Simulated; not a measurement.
**KMgH3 (Pm-3m): band gap by G0W0 on LDA**

How far does one-shot GW move the LDA gap of KMgH3 (Pm-3m)?

Method: LDA, then G0W0 on it, plane waves, PAW.

### Step 1. Starting point

The structure is cubic, space group Pm-3m (No. 221). Conventional cell: a = 4.025 Å, b = 4.025 Å, c = 4.025 Å, α = 90.00°, β = 90.00°, γ = 90.00°. Nearest to K lie 12 H at 2.85 Å. Nearest to Mg lie 6 H at 2.01 Å. H has 2 Mg at 2.01 Å and 8 H at 2.85 Å and 4 K at 2.85 Å nearest. Farther neighbours are not listed.

The cell and positions come from the Crystallography Open Database and are kept as given unless a step says otherwise. The default PAW set here is soft_2. Its files were made with PBE.

### Step 2. The LDA band structure

Levels along a band path and on the mesh show where this functional puts the band edges.

This step: DFT, LDA, plane waves, PAW.

input.yaml reads:

```yaml
crystal:
  lattice:
    - [4.025, 0.0, 0.0]
    - [0.0, 4.025, 0.0]
    - [0.0, 0.0, 4.025]
  atoms:
    - { symbol: K, position: [0.0, 0.0, 0.0] }
    - { symbol: Mg, position: [0.5, 0.5, 0.5] }
    - { symbol: H, position: [0.0, 0.5, 0.5] }
    - { symbol: H, position: [0.5, 0.0, 0.5] }
    - { symbol: H, position: [0.5, 0.5, 0.0] }
kpoints:
  mp_grid: { grid: [6, 6, 6] }
  band_path:
    path:
      - [[0.0, 0.0, 0.0], [0.0, 0.5, 0.0], [0.5, 0.5, 0.0], [0.0, 0.0, 0.0], [0.5, 0.5, 0.5], [0.0, 0.5, 0.0]]
      - [[0.5, 0.5, 0.5], [0.5, 0.5, 0.0]]
    npoints: 10
hamiltonian:
  xc: lda
scf:
  occupations: { method: fermi_dirac, width: 0.02 }
  n_extra_bands: 5
output:
  eigenvalues: true
  forces: true
  stress: true
  write_density: true
  write_potential: true
  elf: true
  volumetric_format: npy
```

Command:

```bash
dft run input.yaml --threads 3 --pin off --max-ram 92160MiB --backend cuda --events-out ev --progress --plain --runs-dir out --devices 1 --max-vram 13GiB
```

Numbers of over 12 decimals in the logs are rounded to 6 here.

The log of the run:

```text
scf.n_extra_bands = 5 over 11 filled bands (N_el = 22.0): the run solves 16 bands
GPUs: using 1 of 1 available (devices: 1).
Engine: dft, x86_64-unknown-linux-gnu
Pseudopotentials: kind: paw
Pseudopotential: K, paw, valence charge 9, recommended cutoff 420 eV (normal), K.paw
Pseudopotential: Mg, paw, valence charge 10, recommended cutoff 420 eV (normal), Mg.paw
Pseudopotential: H, paw, valence charge 1, recommended cutoff 420 eV (normal), H.paw
Functional definition: SPW92
  exchange = slater_x
  correlation = pw_c
device memory: the entry about to start is reckoned to put 0.8 GiB on a device that reports 51.2 GiB free (of which the cap on the GPU budget leaves the run 13.0 GiB)
GPU FFT provider: cuFFT
GPU libraries: cuBLAS 13.8.2, cuFFT 12.4.0, cuSOLVER 12.3.4
Crystal: 5 atoms, lattice volume = 65.208 Å³
Basis set: ecut = 420 eV, 1309 PW (Γ)
Bands: 16, of which v1, the nominal top of the filled ones, is band 11 counted from 1 (10 counted from 0)
Symmetry: 48 space group operations
Space group: Pm-3m (ITA 221), of the structure as read, at distance tolerance 4.0e-5 Å
k-points: 20 of 216
Non-local potential: K, projectors of the file, l = 0: 3, l = 1: 2, l = 2: 2
Non-local potential: Mg, projectors of the file, l = 0: 3, l = 1: 2, l = 2: 1
Non-local potential: H, projectors of the file, l = 0: 2, l = 1: 1
PAW form: soft (Blöchl's): semilocal exchange-correlation on the pseudo side does not see the compensation charge
PAW frozen core: K, regenerated for the run's functional, and the local potential with it (the file was generated under x = pbe(κ = 0.804, μ = 0.219515), c = pbe(β = 0.066725))
PAW frozen core: Mg, regenerated for the run's functional, and the local potential with it (the file was generated under x = pbe(κ = 0.804, μ = 0.219515), c = pbe(β = 0.066725))
PAW one-centre angular grid: K, 110 points (default); XC on 64 Gauss nodes
PAW one-centre angular grid: Mg, 110 points (default); XC on 64 Gauss nodes
PAW one-centre angular grid: H, 110 points (default); XC on 64 Gauss nodes
Initial density: superposition of atomic densities (neutral atoms: chi_scale 0, normalization atom), corrected by the library's trained network
Initial wavefunctions: pseudopotential atomic-orbital guess
GPU buffer pool allocated for 19683 grid points (all kernels)
GPU transforms: local potential and band sums: pruned to the plane-wave sphere, on 27×27×27
Functional: x = slater, c = lda
SCF iter   1: F=—  HF=-3446.312319 eV  |F-HF|=—  |Δ(HF+E_count)|=         —  Δρ=1.16e-2  dr2=6.38e-2  ethr=1.77e-3  ⟨swp⟩=5.9  Hψ=1863  notcnv=0
preconditioner: auto → Resta (q_TF=auto, 2.276 Å⁻¹)  ε∞=2.4  [insulator: Δε(μ)=1.909 eV  Ē_g=13.391 eV  σ=0.020 eV  W_gap=1.00  n_scr=18 (ndim 8)  ℏωp=15.9 eV  f_vac=0.000  D(μ)=0.00/eV (n_scr^D=0)  ε∞_Penn≈2.4]
SCF iter   2: F=—  HF=-3446.290132 eV  |F-HF|=—  |Δ(HF+E_count)|=   2.22e-2  Δρ=5.09e-3  dr2=1.33e-2  ethr=2.90e-4  ⟨swp⟩=1.6  Hψ=493  notcnv=0  defer=10
SCF iter   3: F=—  HF=-3446.285087 eV  |F-HF|=—  |Δ(HF+E_count)|=   5.04e-3  Δρ=4.19e-4  dr2=4.69e-5  ethr=6.03e-5  ⟨swp⟩=2.0  Hψ=437  notcnv=0  defer=20
SCF iter   4: F=—  HF=-3446.285155 eV  |F-HF|=—  |Δ(HF+E_count)|=   6.79e-5  Δρ=5.97e-5  dr2=2.09e-6  ethr=2.13e-7  ⟨swp⟩=2.9  Hψ=562  notcnv=0  defer=20
iter 5 did not close the SCF: its close was put off for the readings that it lacked (scf_convergence_deferred on its scf_iter line)
SCF iter   5: F=-3446.285156 eV  HF=-3446.285156 eV  |F-HF|=5.33e-8  |Δ(HF+E_count)|=   2.65e-7  Δρ=1.32e-5  dr2=5.39e-8  ethr=9.49e-9  ⟨swp⟩=2.0  Hψ=520  notcnv=0  defer=20
SCF iter   6: F=-3446.285156 eV  HF=-3446.285156 eV  |F-HF|=1.85e-9  |Δ(HF+E_count)|=   3.19e-8  Δρ=1.98e-6  dr2=2.87e-9  ethr=2.45e-10  ⟨swp⟩=8.9  Hψ=2062  notcnv=0
SCF 1 converged in 6 iterations: F = -3446.285156 eV  dr2 = 2.87e-9
  greatest PAW one-centre occupation: 1.000 electrons in one spin orbital (limit 2), on the Mg atom at site 1 (counted from 0), in its partial waves of l = 0
device memory: the entry about to start is reckoned to put 1.0 GiB on a device that reports 51.1 GiB free (of which the cap on the GPU budget leaves the run 13.0 GiB)
NSCF: frozen V_eff on 62 k-points, pencils in batches of 32, up to order 72
SCF converged after 6 iterations
Free energy (F): -3446.285156 eV
Harris-Foulkes:  -3446.285156 eV  (|F-HF|=1.85e-9)
Internal energy: -3446.285156 eV  (E = F + TS)
E sigma→0 (E₀):  -3446.285156 eV
Fermi energy:    4.014132 eV
--- Per-component energies (eV) ---
  E_band       = -474.808171
  E_kinetic    = 369.127050
  E_local      = -2262.695927  (includes V_loc(G=0)·N_el)
  E_nonlocal   = 115.227376
  E_hartree    = 799.843767
  E_xc         = -188.212480
  E_vxc        = -235.486839  (∫ρ·V_xc dr)
  E_paw        = -1015.103387  (= ΣΔE_a)
  E_vpaw       = -60.665155  (= ΣTr[D̂ρ^β])
  E_aug_tail   = -0.003154  (compensation charges beyond the density's cutoff)
  E_ewald      = -1264.876380
  E_core_change = 0.407979  (= ΣΔE_core)
  E_smearing   = -0.000000  (= −TS)
  E_closure    = 0.000000  (closes the sum)
  Σ components = -3446.285156   (vs F -3446.285156, Δ=0.00e0)
--- Forces (eV/Å), atoms counted from 1 ---
  atom   1  K      0.00000000    -0.00000000     0.00000000
  atom   2  Mg    -0.00000000    -0.00000000     0.00000000
  atom   3  H      0.00000000     0.00000000    -0.00000000
  atom   4  H     -0.00000000     0.00000000    -0.00000000
  atom   5  H      0.00000000     0.00000000     0.00000000
  max |Σ_I F_I| component: 1.05e-27 eV/Å
--- Stress (GPa, compression-positive) ---
       -2.944723       0.000000      -0.000000
       -0.000000      -2.944723       0.000000
        0.000000       0.000000      -2.944723
  P = ⅓ Tr σ = -2.9447 GPa (-29.447 kbar)
--- Band table (eV; the first three rows and the last of 20) ---
  k-point 0: bands = [... 7 lower, -9.4530, -2.6508, 2.4807, 2.4807, 8.4658, 8.4658, 8.4658, 10.8138, ... 1 higher]
  k-point 1: bands = [... 7 lower, -9.4476, -2.3831, 2.0352, 2.5896, 8.3631, 8.3631, 8.6227, 10.1054, ... 1 higher]
  k-point 2: bands = [... 7 lower, -9.4368, -1.6611, 0.9686, 2.8342, 8.1459, 8.1459, 8.9982, 9.3969, ... 1 higher]
  k-point 19: bands = [... 7 lower, -9.5973, 0.8146, 0.8146, 0.8146, 5.0316, 8.3310, 8.3310, 8.3310, ... 1 higher]
```

Elapsed: 7.5 s, on 1 × NVIDIA H100 80GB HBM3 (shared by 6 runs) with 3 threads of AMD EPYC 7R13 (Zen 3), shared host; peak memory 0.88 GiB; 3.3 s of CPU time.

The column dr2 measures how far the density is from self-consistency, as an energy; F and HF (Harris–Foulkes) agree once it is small.

Numbers from this step:

```
pressure             : -2.945 GPa
filled bands         : 11
gap                  : 2.057 eV
valence top at       : X
conduction bottom at : R
least direct gap     : 4.217 eV
```

Over mesh and path the gap is 2.057 eV, from k = (0.000, 0.500, 0.000) to k = (0.500, 0.500, 0.500). The least direct gap found is 4.217 eV, at k = (0.500, 0.500, 0.500).

Electronic bands along the path, in eV, zero at the top of the highest nominally filled band:

```tsv
point	band 8	band 9	band 10	band 11	band 12	band 13	band 14	band 15
Γ	-12.43	-5.63	-0.49	-0.49	5.49	5.49	5.49	7.84
halfway	-12.42	-5.04	-1.43	-0.27	5.28	5.28	5.95	6.54
X	-12.41	-3.93	-2.87	0.00	5.06	5.06	5.54	7.32
halfway	-12.40	-3.62	-2.47	-0.92	4.49	5.54	5.57	7.13
M	-12.39	-3.02	-1.99	-1.99	3.27	6.01	6.59	6.59
halfway	-12.41	-4.54	-1.39	-0.97	4.70	5.46	5.61	7.43
Γ	-12.43	-5.63	-0.49	-0.49	5.49	5.49	5.49	7.84
halfway	-12.51	-4.10	-1.36	-1.36	3.43	5.97	5.97	7.16
R	-12.57	-2.16	-2.16	-2.16	2.06	5.36	5.36	5.36
halfway	-12.49	-3.29	-2.28	-1.33	3.94	4.82	5.30	6.78
X	-12.41	-3.93	-2.87	0.00	5.06	5.06	5.54	7.32
jump to R	-12.57	-2.16	-2.16	-2.16	2.06	5.36	5.36	5.36
halfway	-12.48	-2.65	-2.07	-2.07	3.51	4.12	5.82	5.82
M	-12.39	-3.02	-1.99	-1.99	3.27	6.01	6.59	6.59
```

The electronic bands as a text plot (rows in eV, shown from -8.0 to 7.0 only):

```
    6.7 |   + +   ++ ++++++    +     ++             +  +       ++
    6.1 |   +++     +++++++   + +   +  ++++       ++  +      ++ +
    5.4 |++++++++++++     ++++++++++     ++++++++++++++++++++  +
    4.8 |      +++ +       ++++++   +       +    ++++ ++++ +  +
    4.2 |           +     +          ++             ++      ++
    3.6 |            +++++             ++++        +         ++++
    2.9 |                                  ++     +        ++
    2.3 |                                    +++++        +
    1.7 |
    1.1 |
    0.4 |
   -0.2 |**********              **                    ***
   -0.8 |***       *         ***** *****             **
   -1.4 |   *       ***  ******         ***        **
   -2.1 |    **     *******                **********     *******
   -2.7 |      *****                        *    **  ***** *****
   -3.3 |           ******               ***       ***          *
   -3.9 |      *****      ***           *             ****
   -4.6 |    **              *         *
   -5.2 |  **                 ***   ***
   -5.8 |**                      ***
   -6.4 |
   -7.1 |
   -7.7 |
         Γ      X      M          Γ            R        X|R     M
```

ELF in the ac plane at fractional y = 0.500, with atoms of Mg and H within 0.2 Å of it. It is the smooth field of the valence electrons, not physical close to the nuclei.

Ten even steps from '_' (0.13 × 1e-1) to '@' (9.99 × 1e-1), each cell a mean:
```
____..==@@@@@@@@@@@@##--____
______::##@@@@@@@@@@++..____
--::....--++******++::....--
%%##==::..............::++##
@@@@%%--____::::..__..++@@@@
@@@@@@==__::------....**@@@@
@@@@@@==__----::--::..**@@@@
@@@@@@==__--------::..**@@@@
@@@@%%==__..----::__..++@@@@
@@@@**::____________..--##@@
++==....::========--::..::==
..____..**%%@@@@@@%%==..__..
______==@@@@@@@@@@@@##::____
____..++@@@@@@@@@@@@%%--____
```
Columns run along a (4.0 Å), rows up along c (4.0 Å). Atoms in or near the plane, at fractional coordinates: Mg at (0.50, 0.50), H at (0.00, 0.50), H at (0.50, 0.00).

Electrostatic potential energy in the ac plane at fractional y = 0.500, with atoms of Mg and H within 0.2 Å of it. With pseudopotentials it is smooth inside the atoms' cores, unlike the true potential.

Ten even steps from '0' (-58 eV) to '9' (7 eV), each cell a mean:
```
99999965899999
99999998999999
99999999999999
99999888899999
99998754679999
78998510268998
26997300048985
47997400158996
99998743578999
99999877889999
99999999999999
99999999999999
99999976899999
99999942799999
```
Columns run along a (4.0 Å; values clipped at the 3rd and 97th percentile), rows up along c (4.0 Å). Atoms in or near the plane, at fractional coordinates: Mg at (0.50, 0.50), H at (0.00, 0.50), H at (0.50, 0.00).

(Part 1 of 2 ends here.)

[Paths, hosts, dates, memory and timing lines, banners, echoed tables and standing remarks are left out of the program output.]

[Logs are printed without paths, hosts, clocks, repeated set-up lines and the standing remarks that a program may print on its own settings, such as how far it seeks lower states.]

[Runs of the session that timed out or met a known fault of the program may be left out.]

[Cells called generated may have been cut or substituted from an entry of the Crystallography Open Database or the Materials Project.]

[Hosts, paths, dates, database ids (printed as entryN), source tags and the programs' standing remarks are cut or masked in the printed files.]

[Where an RPA ε∞ is given, it is that of the G0W0 mesh and is not shown converged in it. Names of k-points follow the symmetry that the program found, which can be lower than the space group named. Band edges on a path are those of the sampled points; other points can move an edge, and change direct to indirect where valleys lie close.]

[Hybrid gaps are those of their k-mesh and are not shown converged in it.]
